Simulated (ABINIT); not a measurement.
# MgS (F-43m): G0W0 in ABINIT against the wavefunction cutoff in GW

How does the gap of MgS (F-43m) converge in the wavefunction cutoff in GW?

Program: ABINIT 10.8.3. Level of theory: LDA and many-body steps on it, plane waves. Results are calculated unless marked as measured.

**1. Starting point**

It takes space group F-43m (No. 216, cubic). Conventional cell: a = 5.666 Å, b = 5.666 Å, c = 5.666 Å, α = 90.00°, β = 90.00°, γ = 90.00°. Mg has 4 S at 2.45 Å nearest. Nearest to S lie 4 Mg at 2.45 Å. Farther neighbours and most contacts between anions are not listed.

The cell and positions are those that the Materials Project relaxed with its own functionals (PBE, PBE+U or r2SCAN), kept fixed. This is not the form that MgS usually takes at ambient conditions.

**2. Screening, 4×4×4 mesh, 26 bands, screening to 106.1 eV**

This step: ABINIT 10.8.3; RPA screening on LDA, plane waves, norm-conserving pseudopotentials.

The RPA dielectric matrix is built and inverted for each q.

run.abi reads:

```
acell 3*1.0 Angstrom
rprim 
  -0.000000000000 2.833120046800 2.833120046800
  2.833120046800 -0.000000000000 2.833120046800
  2.833120046800 2.833120046800 -0.000000000000
ntypat 2
znucl 12 16
natom 2
typat 1 2
xred 
  0.000000000000 0.000000000000 0.000000000000
  0.750000000000 0.750000000000 0.750000000000
pp_dirpath "pseudos"
pseudos "Mg.upf, S.upf"
ecut 38
ngkpt 4 4 4
nshiftk 1
shiftk 0 0 0
kptopt 1
chksymbreak 0
istwfk *1
occopt 1
irdwfk 1
optdriver 3
nband 26
ecuteps 3.9
inclvkb 2
awtr 1
symchi 1
ecutwfn 11.4
indata_prefix "in"
outdata_prefix "out"
tmpdata_prefix "tmp"
```

On the command line:

```bash
OMP_NUM_THREADS=1 mpirun -n 4 abinit run.abi > log
```

The program printed:

```text
.Version 10.8.3 of ABINIT. v10.8.2 released Aug 2026.

 Symmetries : space group F-4 3 m (#216); Bravais cF (face-center cubic)
[... echo of the input left out ...]
== DATASET  1 ==================================================================
-   mpi_nproc: 4, omp_nthreads: 1 (-1 if OMP is not activated)

--- !DatasetInfo
iteration_state: {dtset: 1, }
dimensions: {natom: 2, nkpt: 8, mband: 26, nsppol: 1, nspinor: 1, nspden: 1, mpw: 588, }
cutoff_energies: {ecut:  11.4, pawecutdg:  -1.0, }
electrons: {nelect:   1.60000000E+01, charge:   0.00000000E+00, occopt:   1.00000000E+00, tsmear:   1.00000000E-02, }

 SCREENING: Calculation of the susceptibility and dielectric matrices

 Based on a program developped by R.W. Godby, V. Olevano, G. Onida, and L. Reining.
 Incorporated in ABINIT by V. Olevano, G.-M. Rignanese, and M. Torrent.
.Using double precision arithmetic ; gwpc =  8

[... cell and pseudopotentials left out ...]
--------------------------------------------------------------------------------

 ==== K-mesh for the wavefunctions ====
 Number of points in the irreducible wedge :     8
[... list of points left out ...]
 Together with 24 symmetry operations and time-reversal symmetry
 yields    64 points in the full Brillouin Zone.

 ==== Q-mesh for the screening function ====
 Number of points in the irreducible wedge :     8
[... list of points left out ...]
 Together with 24 symmetry operations and time-reversal symmetry
 yields    64 points in the full Brillouin Zone.

 setmesh: FFT mesh size selected  =    18x   18x   18
          total number of points  =         5832

 vcoul_init : cutoff-mode = AUXILIARY_FUNCTION
 q-points for optical limit:   1
     1)      0.000010    0.000020    0.000030

- screening: taking advantage of time-reversal symmetry
- Maximum band index for partially occupied states nbvw = 8
- Remaining bands to be divided among processors   nbcw = 18
- Number of bands treated by each node ~4

 Number of electrons calculated from density =   15.5678; Expected =   16.0000
 average of density, n =  0.050723
 r_s =    1.6758
 omega_plasma =   21.7249 [eV]

 calculating chi0 at frequencies [eV] :
  1    0.000000E+00    0.000000E+00
  2    0.000000E+00    2.172495E+01

--------------------------------------------------------------------------------
  q-point number  1        q = ( 0.000000, 0.000000, 0.000000) [r.l.u.]
--------------------------------------------------------------------------------
[... chi0 elements left out ...]
 For q-point:  0.000010 0.000020 0.000030
  dielectric constant =   4.4230
  dielectric constant without local fields =   5.2192

  Average fulfillment of the sum rule on Im[epsilon] for q-point    1 :     27.21  [%]
[... wings left out ...]
  q-point number  2        q = ( 0.250000, 0.000000, 0.000000) [r.l.u.]
--------------------------------------------------------------------------------
[... chi0 elements left out ...]
  Average fulfillment of the sum rule on Im[epsilon] for q-point    2 :     45.93  [%]

 [... 6 further q-points ...]
```

Run time: 2.3 s. Hardware: 4 MPI ranks of Arm Neoverse V2, shared host; peak memory 0.08 GiB; 8.8 s of CPU time.

Numbers from this step:

```yaml
eps_infinity_with_local_fields_on_this_mesh_along_the_program_s_q_direction: 4.423
the_same_without_local_fields: 5.219
plasma_frequency: 21.72 eV
plane_waves_in_the_screening_matrix: 113
```

Local fields lower ε∞ by 15 %. On a Γ-centred mesh this coarse the value itself is usually too large, while a short band sum pulls it down.

**3. 11.4 Ha**

This step: G0W0 on LDA, plane waves, norm-conserving pseudopotentials.

run.abi: that of step 2 with these lines changed.

```diff
@@ -23,8 +23,15 @@
 irdwfk 1
-optdriver 3
+optdriver 4
 nband 26
+gwcalctyp 0
+ecutsigx 11.4
+symsigma 1
+nkptgw 1
+kptgw 
+  0.0000000000 0.0000000000 0.0000000000
+bdgw 
+  6 12
 ecuteps 3.9
-inclvkb 2
-awtr 1
-symchi 1
+irdscr 1
+ppmodel 1
 ecutwfn 11.4
```

The program printed:

```text
.Version 10.8.3 of ABINIT. v10.8.2 released Aug 2026.

 Symmetries : space group F-4 3 m (#216); Bravais cF (face-center cubic)
[... echo of the input left out ...]
== DATASET  1 ==================================================================
-   mpi_nproc: 4, omp_nthreads: 1 (-1 if OMP is not activated)

--- !DatasetInfo
iteration_state: {dtset: 1, }
dimensions: {natom: 2, nkpt: 8, mband: 26, nsppol: 1, nspinor: 1, nspden: 1, mpw: 588, }
cutoff_energies: {ecut:  11.4, pawecutdg:  -1.0, }
electrons: {nelect:   1.60000000E+01, charge:   0.00000000E+00, occopt:   1.00000000E+00, tsmear:   1.00000000E-02, }

 SIGMA: Calculation of the GW corrections

 Based on a program developped by R.W. Godby, V. Olevano, G. Onida, and L. Reining.
 Incorporated in ABINIT by V. Olevano, G.-M. Rignanese, and M. Torrent.
.Using double precision arithmetic ; gwpc =  8

[... cell and pseudopotentials left out ...]
--------------------------------------------------------------------------------

 ==== K-mesh for the wavefunctions ====
 Number of points in the irreducible wedge :     8
[... list of points left out ...]
 Together with 24 symmetry operations and time-reversal symmetry
 yields    64 points in the full Brillouin Zone.

 ==== Q-mesh for screening function ====
 Number of points in the irreducible wedge :     8
[... list of points left out ...]
 Together with 24 symmetry operations and time-reversal symmetry
 yields    64 points in the full Brillouin Zone.

 vcoul_init : cutoff-mode = AUXILIARY_FUNCTION
 q-points for optical limit:   1
     1)      0.000010    0.000020    0.000030
 setmesh: FFT mesh size selected  =    24x   24x   24
          total number of points  =        13824

 Number of electrons calculated from density =   15.5678; Expected =   16.0000
 average of density, n =  0.050723
 r_s =    1.6758
 omega_plasma =   21.7249 [eV]

 === KS Band Gaps ===
  >>>> For spin  1
   Minimum direct gap =   3.1654 [eV], located at k-point      :   0.0000  0.0000  0.0000
   Fundamental gap    =   3.1654 [eV], Top of valence bands at :   0.0000  0.0000  0.0000
                                       Bottom of conduction at :   0.0000  0.0000  0.0000
 SIGMA fundamental parameters:
 PLASMON POLE MODEL  1
 number of plane-waves for SigmaX                  537
 number of plane-waves for SigmaC and W            113
 number of plane-waves for wavefunctions           537
 number of bands                                    26
 number of independent spin polarizations            1
 number of spinorial components                      1
 number of k-points in IBZ                           8
 number of q-points in IBZ                           8
 number of symmetry operations                      24
 number of k-points in BZ                           64
 number of q-points in BZ                           64
 number of frequencies for dSigma/dE                 9
 frequency step for dSigma/dE [eV]                0.25
 number of omega for Sigma on real axis              0
 max omega for Sigma on real axis  [eV]           0.00
 zcut for avoiding poles [eV]                     0.10

 EPSILON^-1 parameters (SCR file):
 dimension of the eps^-1 matrix on file            113
 dimension of the eps^-1 matrix used               113
 number of plane-waves for wavefunctions           537
 number of bands                                    26
 number of q-points in IBZ                           8
 number of frequencies                               2
 number of real frequencies                          1
 number of imag frequencies                          1

 matrix elements of self-energy operator (all in [eV])

 Perturbative Calculation

--- !SelfEnergy_ee
iteration_state: {dtset: 1, }
kpoint     : [   0.000,    0.000,    0.000, ]
spin       : 1
KS_gap     :    3.165
QP_gap     :    4.985
Delta_QP_KS:    1.820
data: !SigmaeeData |
     Band     E0 <VxcDFT>   SigX SigC(E0)      Z dSigC/dE  Sig(E)    E-E0       E
        6   1.305 -12.836 -16.162   2.530   0.783  -0.278 -13.458  -0.622   0.682
        7   1.305 -12.836 -16.162   2.530   0.783  -0.278 -13.458  -0.622   0.682
        8   1.305 -12.836 -16.162   2.530   0.783  -0.278 -13.458  -0.622   0.682
        9   4.470  -9.264  -4.838  -2.966   0.820  -0.219  -8.066   1.198   5.668
       10   9.041  -9.489  -4.157  -3.213   0.816  -0.225  -7.759   1.730  10.771
       11   9.041  -9.489  -4.157  -3.213   0.816  -0.225  -7.759   1.730  10.771
       12   9.041  -9.489  -4.157  -3.213   0.816  -0.225  -7.759   1.730  10.771

== END DATASET(S) ==============================================================
================================================================================

 -outvars: echo values of variables after computation  --------
           etotal      0.0000000000E+00
            nband          26
             nkpt           8
          spgroup         216
 [... the other variables as echoed above ...]

 Calculation completed.
```

Wall time 1.7 s (4 MPI ranks); peak memory 0.08 GiB.

This step gave:

- G0W0 gap on the points computed: 4.986 eV
- starting gap on the mesh: 3.165 eV
- k of the valence top: 0, 0, 0
- k of the conduction bottom: 0, 0, 0
- Z at the valence top: 0.783
- Z at the conduction bottom: 0.82
- least direct G0W0 gap on the computed points: 4.986 eV

**4. Screening, 4×4×4 mesh, 26 bands, screening to 106.1 eV**

This step: RPA screening on LDA, plane waves, norm-conserving pseudopotentials.

run.abi: that of step 3 with these lines changed.

```diff
@@ -23,16 +23,9 @@
 irdwfk 1
-optdriver 4
+optdriver 3
 nband 26
-gwcalctyp 0
-ecutsigx 11.4
-symsigma 1
-nkptgw 1
-kptgw 
-  0.0000000000 0.0000000000 0.0000000000
-bdgw 
-  6 12
 ecuteps 3.9
-irdscr 1
-ppmodel 1
-ecutwfn 11.4
+inclvkb 2
+awtr 1
+symchi 1
+ecutwfn 19
 indata_prefix "in"
```

The program printed:

```text
.Version 10.8.3 of ABINIT. v10.8.2 released Aug 2026.

 Symmetries : space group F-4 3 m (#216); Bravais cF (face-center cubic)
[... echo of the input left out ...]
== DATASET  1 ==================================================================
-   mpi_nproc: 4, omp_nthreads: 1 (-1 if OMP is not activated)

--- !DatasetInfo
iteration_state: {dtset: 1, }
dimensions: {natom: 2, nkpt: 8, mband: 26, nsppol: 1, nspinor: 1, nspden: 1, mpw: 1243, }
cutoff_energies: {ecut:  19.0, pawecutdg:  -1.0, }
electrons: {nelect:   1.60000000E+01, charge:   0.00000000E+00, occopt:   1.00000000E+00, tsmear:   1.00000000E-02, }

 SCREENING: Calculation of the susceptibility and dielectric matrices

 Based on a program developped by R.W. Godby, V. Olevano, G. Onida, and L. Reining.
 Incorporated in ABINIT by V. Olevano, G.-M. Rignanese, and M. Torrent.
.Using double precision arithmetic ; gwpc =  8

[... cell and pseudopotentials left out ...]
--------------------------------------------------------------------------------

 ==== K-mesh for the wavefunctions ====
 Number of points in the irreducible wedge :     8
[... list of points left out ...]
 Together with 24 symmetry operations and time-reversal symmetry
 yields    64 points in the full Brillouin Zone.

 ==== Q-mesh for the screening function ====
 Number of points in the irreducible wedge :     8
[... list of points left out ...]
 Together with 24 symmetry operations and time-reversal symmetry
 yields    64 points in the full Brillouin Zone.

 setmesh: FFT mesh size selected  =    24x   24x   24
          total number of points  =        13824

 vcoul_init : cutoff-mode = AUXILIARY_FUNCTION
 q-points for optical limit:   1
     1)      0.000010    0.000020    0.000030

- screening: taking advantage of time-reversal symmetry
- Maximum band index for partially occupied states nbvw = 8
- Remaining bands to be divided among processors   nbcw = 18
- Number of bands treated by each node ~4

 Number of electrons calculated from density =   15.9570; Expected =   16.0000
 average of density, n =  0.051991
 r_s =    1.6621
 omega_plasma =   21.9948 [eV]

 calculating chi0 at frequencies [eV] :
  1    0.000000E+00    0.000000E+00
  2    0.000000E+00    2.199481E+01

--------------------------------------------------------------------------------
  q-point number  1        q = ( 0.000000, 0.000000, 0.000000) [r.l.u.]
--------------------------------------------------------------------------------
[... chi0 elements left out ...]
 For q-point:  0.000010 0.000020 0.000030
  dielectric constant =   4.3954
  dielectric constant without local fields =   5.1802

  Average fulfillment of the sum rule on Im[epsilon] for q-point    1 :     27.11  [%]
[... wings left out ...]
  q-point number  2        q = ( 0.250000, 0.000000, 0.000000) [r.l.u.]
--------------------------------------------------------------------------------
[... chi0 elements left out ...]
  Average fulfillment of the sum rule on Im[epsilon] for q-point    2 :     43.24  [%]

 [... 6 further q-points ...]
```

Run time: 3 s. Hardware: 4 MPI ranks; peak memory 0.1 GiB.

Numbers from this step:

```yaml
eps_infinity_with_local_fields_on_this_mesh_along_the_program_s_q_direction: 4.395
the_same_without_local_fields: 5.180
plasma_frequency: 21.99 eV
plane_waves_in_the_screening_matrix: 113
```

**5. 19 Ha**

The self-energy is evaluated for the states that the input lists, and the levels follow from it, in one-shot runs by the linearised quasiparticle equation.

This step: G0W0 on LDA, plane waves, norm-conserving pseudopotentials.

run.abi: that of step 4 with these lines changed.

```diff
@@ -23,8 +23,15 @@
 irdwfk 1
-optdriver 3
+optdriver 4
 nband 26
+gwcalctyp 0
+ecutsigx 19
+symsigma 1
+nkptgw 1
+kptgw 
+  0.0000000000 0.0000000000 0.0000000000
+bdgw 
+  6 12
 ecuteps 3.9
-inclvkb 2
-awtr 1
-symchi 1
+irdscr 1
+ppmodel 1
 ecutwfn 19
```

The program printed:

```text
.Version 10.8.3 of ABINIT. v10.8.2 released Aug 2026.

 Symmetries : space group F-4 3 m (#216); Bravais cF (face-center cubic)
[... echo of the input left out ...]
== DATASET  1 ==================================================================
-   mpi_nproc: 4, omp_nthreads: 1 (-1 if OMP is not activated)

--- !DatasetInfo
iteration_state: {dtset: 1, }
dimensions: {natom: 2, nkpt: 8, mband: 26, nsppol: 1, nspinor: 1, nspden: 1, mpw: 1243, }
cutoff_energies: {ecut:  19.0, pawecutdg:  -1.0, }
electrons: {nelect:   1.60000000E+01, charge:   0.00000000E+00, occopt:   1.00000000E+00, tsmear:   1.00000000E-02, }

 SIGMA: Calculation of the GW corrections

 Based on a program developped by R.W. Godby, V. Olevano, G. Onida, and L. Reining.
 Incorporated in ABINIT by V. Olevano, G.-M. Rignanese, and M. Torrent.
.Using double precision arithmetic ; gwpc =  8

[... cell and pseudopotentials left out ...]
--------------------------------------------------------------------------------

 ==== K-mesh for the wavefunctions ====
 Number of points in the irreducible wedge :     8
[... list of points left out ...]
 Together with 24 symmetry operations and time-reversal symmetry
 yields    64 points in the full Brillouin Zone.

 ==== Q-mesh for screening function ====
 Number of points in the irreducible wedge :     8
[... list of points left out ...]
 Together with 24 symmetry operations and time-reversal symmetry
 yields    64 points in the full Brillouin Zone.

 vcoul_init : cutoff-mode = AUXILIARY_FUNCTION
 q-points for optical limit:   1
     1)      0.000010    0.000020    0.000030
 setmesh: FFT mesh size selected  =    30x   30x   30
          total number of points  =        27000

 Number of electrons calculated from density =   15.9570; Expected =   16.0000
[...]
number of q-points in BZ                           64
 number of frequencies for dSigma/dE                 9
 frequency step for dSigma/dE [eV]                0.25
 number of omega for Sigma on real axis              0
 max omega for Sigma on real axis  [eV]           0.00
 zcut for avoiding poles [eV]                     0.10

 EPSILON^-1 parameters (SCR file):
 dimension of the eps^-1 matrix on file            113
 dimension of the eps^-1 matrix used               113
 number of plane-waves for wavefunctions          1243
 number of bands                                    26
 number of q-points in IBZ                           8
 number of frequencies                               2
 number of real frequencies                          1
 number of imag frequencies                          1

 matrix elements of self-energy operator (all in [eV])

 Perturbative Calculation

--- !SelfEnergy_ee
iteration_state: {dtset: 1, }
kpoint     : [   0.000,    0.000,    0.000, ]
spin       : 1
KS_gap     :    3.165
QP_gap     :    4.915
Delta_QP_KS:    1.750
data: !SigmaeeData |
     Band     E0 <VxcDFT>   SigX SigC(E0)      Z dSigC/dE  Sig(E)    E-E0       E
        6   1.305 -12.866 -16.209   2.528   0.782  -0.278 -13.503  -0.637   0.668
        7   1.305 -12.866 -16.209   2.528   0.782  -0.278 -13.503  -0.637   0.668
        8   1.305 -12.866 -16.209   2.528   0.782  -0.278 -13.503  -0.637   0.668
        9   4.470  -9.349  -5.022  -2.969   0.820  -0.220  -8.236   1.113   5.583
       10   9.041 -10.054  -4.656  -3.247   0.814  -0.229  -8.303   1.751  10.792
       11   9.041 -10.054  -4.656  -3.247   0.814  -0.229  -8.303   1.751  10.792
       12   9.041 -10.054  -4.656  -3.247   0.814  -0.229  -8.303   1.751  10.792

== END DATASET(S) ==============================================================
================================================================================

 -outvars: echo values of variables after computation  --------
           etotal      0.0000000000E+00
            nband          26
             nkpt           8
          spgroup         216
 [... the other variables as echoed above ...]

 Calculation completed.
```

Run time: 1.8 s. Hardware: 4 MPI ranks; peak memory 0.09 GiB.

This step gave:

| Property | Result |
| --- | --- |
| G0W0 gap on the points computed | 4.915 eV |
| starting gap on the mesh | 3.165 eV |
| k of the valence top | 0, 0, 0 |
| k of the conduction bottom | 0, 0, 0 |
| Z at the valence top | 0.782 |
| Z at the conduction bottom | 0.82 |
| least direct G0W0 gap on the computed points | 4.915 eV |

The gap on the mesh goes from 3.17 eV to 4.92 eV, a correction of +1.75 eV.

**6. Screening, 4×4×4 mesh, 26 bands, screening to 106.1 eV**

This step: RPA screening on LDA, plane waves, norm-conserving pseudopotentials.

run.abi: that of step 5 with these lines changed.

```diff
@@ -23,16 +23,9 @@
 irdwfk 1
-optdriver 4
+optdriver 3
 nband 26
-gwcalctyp 0
-ecutsigx 19
-symsigma 1
-nkptgw 1
-kptgw 
-  0.0000000000 0.0000000000 0.0000000000
-bdgw 
-  6 12
 ecuteps 3.9
-irdscr 1
-ppmodel 1
-ecutwfn 19
+inclvkb 2
+awtr 1
+symchi 1
+ecutwfn 28.5
 indata_prefix "in"
```

The program printed:

```text
.Version 10.8.3 of ABINIT. v10.8.2 released Aug 2026.

 Symmetries : space group F-4 3 m (#216); Bravais cF (face-center cubic)
[... echo of the input left out ...]
== DATASET  1 ==================================================================
-   mpi_nproc: 4, omp_nthreads: 1 (-1 if OMP is not activated)

--- !DatasetInfo
iteration_state: {dtset: 1, }
dimensions: {natom: 2, nkpt: 8, mband: 26, nsppol: 1, nspinor: 1, nspden: 1, mpw: 2252, }
cutoff_energies: {ecut:  28.5, pawecutdg:  -1.0, }
[...]
--------------------------------------------------------------------------------
[... chi0 elements left out ...]
 For q-point:  0.000010 0.000020 0.000030
  dielectric constant =   4.3861
  dielectric constant without local fields =   5.1696

  Average fulfillment of the sum rule on Im[epsilon] for q-point    1 :     27.18  [%]
[... wings left out ...]
  q-point number  2        q = ( 0.250000, 0.000000, 0.000000) [r.l.u.]
--------------------------------------------------------------------------------
[... chi0 elements left out ...]
  Average fulfillment of the sum rule on Im[epsilon] for q-point    2 :     43.23  [%]

 [... 6 further q-points ...]
```

Wall time 2.8 s (4 MPI ranks); peak memory 0.11 GiB; 11 s of CPU time.

This step gave:

```yaml
eps_infinity_with_local_fields_on_this_mesh_along_the_program_s_q_direction: 4.386
the_same_without_local_fields: 5.170
plasma_frequency: 22.02 eV
plane_waves_in_the_screening_matrix: 113
```

(Part 1 of 2 ends here.)

[Paths, hosts, dates, memory and timing lines, banners, echoed tables and standing remarks are left out of the program output.]

[Logs are printed without paths, hosts, clocks, repeated set-up lines and the standing remarks that a program may print on its own settings, such as how far it seeks lower states.]

[Runs of the session that timed out or met a known fault of the program may be left out.]

[Hosts, paths, dates, database ids (printed as entryN), source tags and the programs' standing remarks are cut or masked in the printed files.]

[G0W0 gaps are taken among the corrected bands and points alone; a level outside them can change the order at an edge.]

[Where the unnamed code stands beside ABINIT at settings called matched, ABINIT's density can come from a denser mesh and the files from another edition; pairs whose starting gaps differed by over 0.03 eV were left out, so agreement reads better than it is.]
